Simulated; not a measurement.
# TaC (Fm-3m): zone-centre modes under pressure, part 2 of 2

Aim: how do the optical modes of TaC (Fm-3m) move with volume?

DFT LDA, scalar-relativistic, plane waves, PAW; PAW set soft_1.

So far. Step 3 (Tight relaxation): The forces vanish by symmetry and the pressure is 0.000 GPa, within the tolerances set. The cell now holds 10.75 Å³/atom.

The database entry behind the starting cell differs from later determinations by our own check (0.1 to 0.3 % short, probably kX units), so it need not match the best structure at ambient conditions.

## Step 4: Zone-centre response at rest

Phonons follow from the second derivative of the energy, found here by linear response.

The modes at rest are the reference of the series.

input.yaml

```yaml
crystal:
  lattice:
    - [0.0, 2.2068843839, 2.2068843839]
    - [2.2068843839, 0.0, 2.2068843839]
    - [2.2068843839, 2.2068843839, 0.0]
  atoms:
    - { symbol: C, position: [0.5, 0.5, 0.5] }
    - { symbol: Ta, position: [0.0, 0.0, 0.0] }
kpoints:
  mp_grid: { grid: [16, 16, 16] }
hamiltonian:
  xc: lda
  pseudopotentials: { kind: paw, paw: { folder: soft_1 }, xc_functional: pbe }
scf:
  occupations: { method: methfessel_paxton, width: 0.2 }
output:
  eigenvalues: true
phonons:
  method: dfpt
```

Run with:

```sh
> dft run input.yaml --threads 4 --pin off --max-ram 10240MiB --backend cpu --events-out ev --progress --plain --runs-dir out
```

Numbers of over 12 decimals in the logs are rounded to 6 here.

The log of the run:

```text
[...]
Crystal: 2 atoms, lattice volume = 21.497 Å³
Basis set: ecut = 420 eV, 411 PW (Γ), exchange–correlation on 48×48×48 points (8 copies of the dense FFT grid, shifted against one another)
Bands: 13, of which v1, the nominal top of the filled ones, is band 9 counted from 1 (8 counted from 0)
Symmetry: 48 space group operations
k-points: 349 of 4096 (irreducible under 8 space group operations, time reversal used)
[...]
SCF iter   1: F=—  HF=-9928.647240 eV  |F-HF|=—  |Δ(HF+E_count)|=         —  Δρ=1.09e-1  dr2=3.53e0  ethr=3.10e-3  ⟨swp⟩=5.0  Hψ=49107  notcnv=0
automatic band count: the SCF goes on with 17 bands, as 13 were too few: they end inside the smearing window of the response
[...]
SCF iter   2: F=—  HF=-9928.248220 eV  |F-HF|=—  |Δ(HF+E_count)|=   3.99e-1  S|Δr|=    0.00e0  Δρ=8.08e-2  dr2=1.96e0  ethr=3.10e-3  ⟨swp⟩=1.7  Hψ=9129  notcnv=0  defer=309
[...]
SCF iter   8: F=-9927.733796 eV  HF=-9927.733796 eV  |F-HF|=5.46e-12  |Δ(HF+E_count)|=  4.55e-11  S|Δr|=    0.00e0  Δρ=1.84e-7  dr2=4.65e-12  ethr=1.00e-12  ⟨swp⟩=9.3  Hψ=31682  notcnv=0
SCF 1 converged in 8 iterations: F = -9927.733796 eV  dr2 = 4.65e-12
[...]
DFPT response loops at Γ: preconditioner auto → Kerker (q_TF=auto, 2.624 Å⁻¹) (partly filled bands, converged f_vac=0.000); β = 1.00, the filter's whole step (`scf.mixing.beta` (0.50) is not read by the response loops under this deck's `scf.mixing.preconditioner`; to damp them name `kerker` or `kerker_dos`, under which they read `scf.mixing.beta`, and type it under 1.00, their step now; both keys bind the ground state too); Broyden in place of MSR1
SCF converged after 8 iterations
[...]
Free energy (F): -9927.733796 eV
[...]
Internal energy: -9927.736556 eV  (E = F + TS)
E sigma→0 (E₀):  -9927.734486 eV
Entropy (-TS):   0.002760 eV (1.380 meV/atom)
Fermi energy:    20.123755 eV
[...]
--- Band table (eV; the first three rows and the last of 349) ---
  k-point 0: bands = [... 5 lower, 18.7531, 18.7531, 18.7531, 19.6849, 19.6849, 19.6849, 20.8355, 20.8355, ... 4 higher]
  k-point 1: bands = [... 5 lower, 18.1634, 18.5144, 18.5144, 19.2853, 19.2853, 20.0473, 21.6999, 21.6999, ... 4 higher]
  k-point 2: bands = [... 5 lower, 17.1363, 17.6392, 17.6392, 19.4451, 19.4451, 20.4795, 23.0826, 23.0826, ... 4 higher]
  k-point 348: bands = [... 5 lower, 14.7728, 15.1528, 15.1528, 21.8173, 21.8173, 24.4136, 25.3304, 26.9110, ... 4 higher]
--- Phonons (Γ-DFPT): 2 representative perturbations + reference, on 349 of 4096 k-points (Σ response iterations 6) ---
  k mesh reduced under 8 symmetry operations, with k and −k counted as one. Each operation leaves every solved perturbation unchanged. A smaller set is not used because it would not reduce the number of displacements times k-points to solve
  ASR residual: 1.334e-4 → 0.000e0 eV/Å²; symmetrization residual: 7.082e-7 eV/Å²
  ASR residual per site (eV/Å²): 1.33e-4 6.22e-5
  Γ frequencies (cm⁻¹): 0.00 0.00 0.00 574.30 574.30 574.30
  non-analytic LO–TO correction: not included (Born effective charges unavailable; polar crystals: no LO–TO splitting at Γ)
```

Wall time 6.9 s (4 threads of AMD EPYC 7B13 (Zen 3), shared host); peak memory 0.65 GiB.

The column dr2 measures how far the density is from self-consistency, as an energy; F and HF (Harris–Foulkes) agree once it is small.

This step gave:

* sum-rule residual before enforcement: 1.33e-4 eV/Å²
* point group: m-3m
* highest optical mode at the zone centre (no LO-TO term): 574.3 cm⁻¹
* lowest optical zone-centre mode: 574.3 cm⁻¹

Patterns of degenerate modes are one choice out of their space. Modes at Γ, with each element's share of the kinetic energy:

```
mode  frequency (cm⁻¹)  symmetry  C %  Ta %
   1               0.0  acoustic    6    94
   2               0.0  acoustic    6    94
   3               0.0  acoustic    6    94
   4             574.3       T1u   94     6
   5             574.3       T1u   94     6
   6             574.3       T1u   94     6
```

Displacements in mode 6 (574.3 cm⁻¹), the largest set to 1:
```
C1   0.00  0.00  1.00
Ta2  0.00  0.00 -0.07
```

Before it was imposed, the acoustic sum rule was missed by 1.3e-4 eV/Å². Small misses are needed for a sound result but don't prove that mesh and cutoff are converged. The lowest optical mode is real, 574 cm⁻¹.

## Step 5: Ground state of a member: 1.06 times the volume at rest

The cell is set to 1.06 times the volume at rest; symmetry leaves nothing else free, so this is a single point.

input.yaml, the sections that differ from step 4:

```yaml
crystal:
  lattice:
    - [0.0, 2.2501676154, 2.2501676154]
    - [2.2501676154, 0.0, 2.2501676154]
    - [2.2501676154, 2.2501676154, 0.0]
  atoms:
    - { symbol: C, position: [0.5, 0.5, 0.5] }
    - { symbol: Ta, position: [0.0, 0.0, 0.0] }
output:
  forces: true
  stress: true
  eigenvalues: true
# kpoints, hamiltonian, scf: as in step 4
# phonons: removed
```

The log of the run:

```text
[...]
Crystal: 2 atoms, lattice volume = 22.786 Å³
Basis set: ecut = 420 eV, 459 PW (Γ)
Bands: 13, of which v1, the nominal top of the filled ones, is band 9 counted from 1 (8 counted from 0)
Symmetry: 48 space group operations
[...]
k-points: 145 of 4096
[...]
SCF iter   1: F=—  HF=-9928.511995 eV  |F-HF|=—  |Δ(HF+E_count)|=         —  Δρ=1.02e-1  dr2=3.40e0  ethr=3.10e-3  ⟨swp⟩=5.0  Hψ=9253  notcnv=0
[...]
SCF iter   7: F=-9927.655274 eV  HF=-9927.655274 eV  |F-HF|=3.23e-9  |Δ(HF+E_count)|=   9.59e-8  S|Δr|=    0.00e0  Δρ=4.62e-6  dr2=4.10e-9  ethr=5.88e-10  ⟨swp⟩=4.0  Hψ=6252  notcnv=0
SCF 1 converged in 7 iterations: F = -9927.655274 eV  dr2 = 4.10e-9
[...]
SCF converged after 7 iterations
[...]
Free energy (F): -9927.655274 eV
[...]
Internal energy: -9927.658468 eV  (E = F + TS)
E sigma→0 (E₀):  -9927.656073 eV
Entropy (-TS):   0.003194 eV (1.597 meV/atom)
Fermi energy:    18.879827 eV
[...]
--- Stress (GPa, compression-positive) ---
      -18.548183       0.000000      -0.000000
       -0.000000     -18.548183       0.000000
        0.000000       0.000000     -18.548183
  P = ⅓ Tr σ = -18.5482 GPa (-185.482 kbar)
--- Band table (eV; the first three rows and the last of 145) ---
  k-point 0: bands = [... 5 lower, 17.6048, 17.6048, 17.6048, 18.4684, 18.4684, 18.4684, 19.5141, 19.5141]
  k-point 1: bands = [... 5 lower, 17.0360, 17.3682, 17.3682, 18.0926, 18.0926, 18.8078, 20.3365, 20.3365]
  k-point 2: bands = [... 5 lower, 16.0411, 16.5326, 16.5326, 18.2463, 18.2463, 19.2040, 21.6372, 21.6372]
  k-point 144: bands = [... 5 lower, 13.7688, 14.0645, 14.0645, 20.4550, 20.4550, 22.7877, 23.5983, 25.0092]
```

Elapsed: 0.77 s, on 4 threads; peak memory 0.39 GiB; 2.3 s of CPU time.

This step gave:

* pressure: -18.55 GPa
* volume per atom: 11.39 Å³

The forces vanish by symmetry, at a pressure of -18.55 GPa.

## Step 6: Zone-centre modes of the member: 1.06 times the volume at rest

The zone-centre modes follow for 1.06 times the volume at rest.

input.yaml, as its differences from that of step 5:

```diff
@@ -16,4 +16,4 @@
 output:
-  forces: true
-  stress: true
   eigenvalues: true
+phonons:
+  method: dfpt
```

The log of the run:

```text
[...]
Crystal: 2 atoms, lattice volume = 22.786 Å³
Basis set: ecut = 420 eV, 459 PW (Γ), exchange–correlation on 48×48×48 points (8 copies of the dense FFT grid, shifted against one another)
Bands: 13, of which v1, the nominal top of the filled ones, is band 9 counted from 1 (8 counted from 0)
Symmetry: 48 space group operations
k-points: 349 of 4096 (irreducible under 8 space group operations, time reversal used)
[...]
SCF iter   1: F=—  HF=-9928.512047 eV  |F-HF|=—  |Δ(HF+E_count)|=         —  Δρ=1.02e-1  dr2=3.40e0  ethr=3.10e-3  ⟨swp⟩=5.0  Hψ=49104  notcnv=0
[...]
SCF iter   8: F=-9927.655274 eV  HF=-9927.655274 eV  |F-HF|=7.28e-12  |Δ(HF+E_count)|=  1.16e-10  S|Δr|=    0.00e0  Δρ=2.24e-7  dr2=5.72e-12  ethr=1.00e-12  ⟨swp⟩=9.9  Hψ=30777  notcnv=0
SCF 1 converged in 8 iterations: F = -9927.655274 eV  dr2 = 5.72e-12
[...]
SCF converged after 8 iterations
[...]
Free energy (F): -9927.655274 eV
[...]
Internal energy: -9927.658468 eV  (E = F + TS)
E sigma→0 (E₀):  -9927.656073 eV
Entropy (-TS):   0.003194 eV (1.597 meV/atom)
Fermi energy:    18.879845 eV
[...]
--- Band table (eV; the first three rows and the last of 349) ---
  k-point 0: bands = [... 5 lower, 17.6048, 17.6048, 17.6048, 18.4684, 18.4684, 18.4684, 19.5141, 19.5141, ... 4 higher]
  k-point 1: bands = [... 5 lower, 17.0360, 17.3682, 17.3682, 18.0926, 18.0926, 18.8079, 20.3365, 20.3365, ... 4 higher]
  k-point 2: bands = [... 5 lower, 16.0411, 16.5326, 16.5326, 18.2463, 18.2463, 19.2041, 21.6372, 21.6372, ... 4 higher]
  k-point 348: bands = [... 5 lower, 13.7689, 14.0645, 14.0645, 20.4550, 20.4550, 22.7877, 23.5983, 25.0093, ... 4 higher]
[...]
ASR residual: 1.266e-4 → 0.000e0 eV/Å²; symmetrization residual: 1.150e-6 eV/Å²
  ASR residual per site (eV/Å²): 1.27e-4 9.24e-5
  Γ frequencies (cm⁻¹): 0.00 0.00 0.00 509.96 509.96 509.96
[...]
```

Run time: 7.1 s. Hardware: 4 threads; peak memory 0.66 GiB.

This step gave:

| Quantity | Value |
| --- | --- |
| sum-rule residual before enforcement | 1.27e-4 eV/Å² |
| highest optical mode at the zone centre (no LO-TO term) | 510.0 cm⁻¹ |
| lowest optical zone-centre mode | 510.0 cm⁻¹ |

Patterns of degenerate modes are one choice out of their space. Modes at Γ, with each element's share of the kinetic energy:

```
mode  frequency (cm⁻¹)  symmetry  C %  Ta %
   1               0.0  acoustic    6    94
   2               0.0  acoustic    6    94
   3               0.0  acoustic    6    94
   4             510.0       T1u   94     6
   5             510.0       T1u   94     6
   6             510.0       T1u   94     6
```

The optical mode lies at 510.0 cm⁻¹.

For the highest optical mode at the zone centre (no LO-TO term), step 4 gave 574 cm⁻¹; this run, with volume ratio 1.06, gives 510 cm⁻¹ (-11 %).

## Step 7: Ground state of a member: 0.9 times the volume at rest

The cell is set to 0.9 times the volume at rest; symmetry leaves nothing else free, so this is a single point.

input.yaml, the sections that differ from step 6:

```yaml
crystal:
  lattice:
    - [0.0, 2.1307234457, 2.1307234457]
    - [2.1307234457, 0.0, 2.1307234457]
    - [2.1307234457, 2.1307234457, 0.0]
  atoms:
    - { symbol: C, position: [0.5, 0.5, 0.5] }
    - { symbol: Ta, position: [0.0, 0.0, 0.0] }
output:
  forces: true
  stress: true
  eigenvalues: true
# kpoints, hamiltonian, scf: as in step 6
# phonons: removed
```

The log of the run:

```text
[...]
Crystal: 2 atoms, lattice volume = 19.347 Å³
Basis set: ecut = 420 eV, 339 PW (Γ)
Bands: 13, of which v1, the nominal top of the filled ones, is band 9 counted from 1 (8 counted from 0)
Symmetry: 48 space group operations
[...]
k-points: 145 of 4096
[...]
--- Band table (eV; the first three rows and the last of 145) ---
  k-point 0: bands = [... 5 lower, 20.9512, 20.9512, 20.9512, 22.0387, 22.0387, 22.0387, 23.3785, 23.3785]
  k-point 1: bands = [... 5 lower, 20.3300, 20.7166, 20.7166, 21.5793, 21.5793, 22.4347, 24.3296, 24.3296]
  k-point 2: bands = [... 5 lower, 19.2476, 19.7714, 19.7714, 21.7430, 21.7430, 22.9273, 25.8729, 25.8729]
  k-point 144: bands = [... 5 lower, 16.7155, 17.3036, 17.3036, 24.4437, 24.4437, 27.5653, 28.7024, 30.6206]
[key lines of the parts left out:]
SCF converged after 7 iterations
Free energy (F): -9927.444619 eV
Fermi energy:    22.519712 eV
P = ⅓ Tr σ = 47.1873 GPa (471.873 kbar)
```

Run time: 0.75 s. Hardware: 4 threads; peak memory 0.37 GiB.

Numbers from this step:

```yaml
pressure: 47.19 GPa
volume_per_atom: 9.673 Å³
```

The forces vanish by symmetry, at a pressure of 47.19 GPa.

## Step 8: Zone-centre modes of the member: 0.9 times the volume at rest

The zone-centre modes follow for 0.9 times the volume at rest.

input.yaml, as its differences from that of step 7:

```diff
@@ -16,4 +16,4 @@
 output:
-  forces: true
-  stress: true
   eigenvalues: true
+phonons:
+  method: dfpt
```

The log of the run:

```text
[...]
Crystal: 2 atoms, lattice volume = 19.347 Å³
Basis set: ecut = 420 eV, 339 PW (Γ), exchange–correlation on 48×48×48 points (8 copies of the dense FFT grid, shifted against one another)
Bands: 13, of which v1, the nominal top of the filled ones, is band 9 counted from 1 (8 counted from 0)
Symmetry: 48 space group operations
k-points: 349 of 4096 (irreducible under 8 space group operations, time reversal used)
[...]
k-point 2: bands = [... 5 lower, 19.2476, 19.7715, 19.7715, 21.7430, 21.7430, 22.9274, 25.8729, 25.8729, ... 4 higher]
  k-point 348: bands = [... 5 lower, 16.7155, 17.3037, 17.3037, 24.4438, 24.4438, 27.5653, 28.7024, 30.6207, ... 4 higher]
[...]
ASR residual: 1.832e-5 → 0.000e0 eV/Å²; symmetrization residual: 7.027e-7 eV/Å²
  ASR residual per site (eV/Å²): 1.83e-5 4.88e-7
  Γ frequencies (cm⁻¹): 0.00 0.00 0.00 691.20 691.20 691.20
[...]
[key lines of the parts left out:]
SCF converged after 8 iterations
Free energy (F): -9927.444619 eV
Fermi energy:    22.519736 eV
```

It took 6.7 s on 4 threads; peak memory 0.63 GiB.

Numbers from this step:

| Property | Result |
| --- | --- |
| sum-rule residual before enforcement | 1.83e-5 eV/Å² |
| highest optical mode at the zone centre (no LO-TO term) | 691.2 cm⁻¹ |
| lowest optical zone-centre mode | 691.2 cm⁻¹ |

Patterns of degenerate modes are one choice out of their space. Modes at Γ, with each element's share of the kinetic energy:

```
mode  frequency (cm⁻¹)  symmetry  C %  Ta %
   1               0.0  acoustic    6    94
   2               0.0  acoustic    6    94
   3               0.0  acoustic    6    94
   4             691.2       T1u   94     6
   5             691.2       T1u   94     6
   6             691.2       T1u   94     6
```

The optical mode lies at 691.2 cm⁻¹.

For the highest optical mode at the zone centre (no LO-TO term), step 4 gave 574 cm⁻¹; this run, with volume ratio 0.9, gives 691 cm⁻¹ (+20 %).

## Step 9: All members side by side

The members are set side by side, also those not shown above.

Each row is one cell with its response, relaxed at fixed volume as far as symmetry leaves anything free; energies are extrapolated to zero smearing, and E0 is that at rest; shape and atoms are relaxed in each cell where symmetry leaves them free; all runs use 16×16×16 k points and Methfessel-Paxton smearing of 0.2 eV. State of the crystal along the series:

```
volume ratio  V (Å³/atom)  pressure (GPa)  E - E0 (meV/atom)
         0.9        9.673           47.19              144.7
        0.92        9.888           35.68              89.22
        0.94         10.1           25.32              48.39
        0.96        10.32           15.99              20.76
        0.98        10.53            7.58              5.015
        0.99        10.64           3.691              1.251
           1        10.75         1.16e-4                  0
        1.02        10.96          -6.836              4.648
        1.04        11.18             -13                 18
        1.06        11.39          -18.55              39.21
```

Each mode is tracked from rest by its pattern, and modes that stay within 0.3 cm⁻¹ of each other stand once; shape and atoms are relaxed in each cell where symmetry leaves them free; all runs use 16×16×16 k points and Methfessel-Paxton smearing of 0.2 eV. Optical modes along the series:

```
V (Å³/atom)  mode 4 T1u (cm⁻¹)
      9.673              691.2
      9.888              666.7
       10.1              642.8
      10.32              619.5
      10.53              596.6
      10.64              585.4
      10.75              574.3
      10.96              552.4
      11.18                531
      11.39                510
```

From cubic fits (parabolas where under five rows exist) of ln ω and P against ln V through the rows within about 4 % of rest: γ = −d ln ω / d ln V and dω/dP = γ ω / B. Slopes at rest:

```
      mode  fitted frequency at rest (cm⁻¹)  Grüneisen parameter γ  dω/dP (cm⁻¹/GPa)
mode 4 T1u                            574.3                   1.92              3.07
```

## Step 10: Results

```
members                                                          : 10
highest optical mode at the zone centre (no LO-TO term), at rest : 574.3 cm⁻¹
bulk modulus at rest                                             : 360 GPa
mode 4 T1u, γ                                                    : 1.92
```

The series spans -18.5 to 47.2 GPa, and the slope at rest gives a bulk modulus of 360 GPa. The optical mode has γ = 1.92 and moves by 3.1 cm⁻¹ for each GPa. One k mesh and one cutoff serve the ground states and modes of all volumes. These are harmonic frequencies at zero temperature: anharmonic shifts, linewidths and thermal expansion are left out. Spin-orbit coupling is left out, which can matter for the heavy elements here. With no gap, or one that is small against the smearing, the frequencies hang on the k mesh and the smearing, most of all near Kohn anomalies. The runs are without spin polarisation, although the cell has an odd electron count. The PAW files were made for PBE; the program adapts parts of them to the functional of the run, but their partial waves stay those of PBE, an approximation that was not tested in this session. Only the zone centre was solved, so an instability at another wavevector cannot show here.

[Logs are printed without paths, hosts, clocks, repeated set-up lines and the standing remarks that a program may print on its own settings, such as how far it seeks lower states.]

[Hosts, paths, dates, database ids (printed as entryN), source tags and the programs' standing remarks are cut or masked in the printed files.]
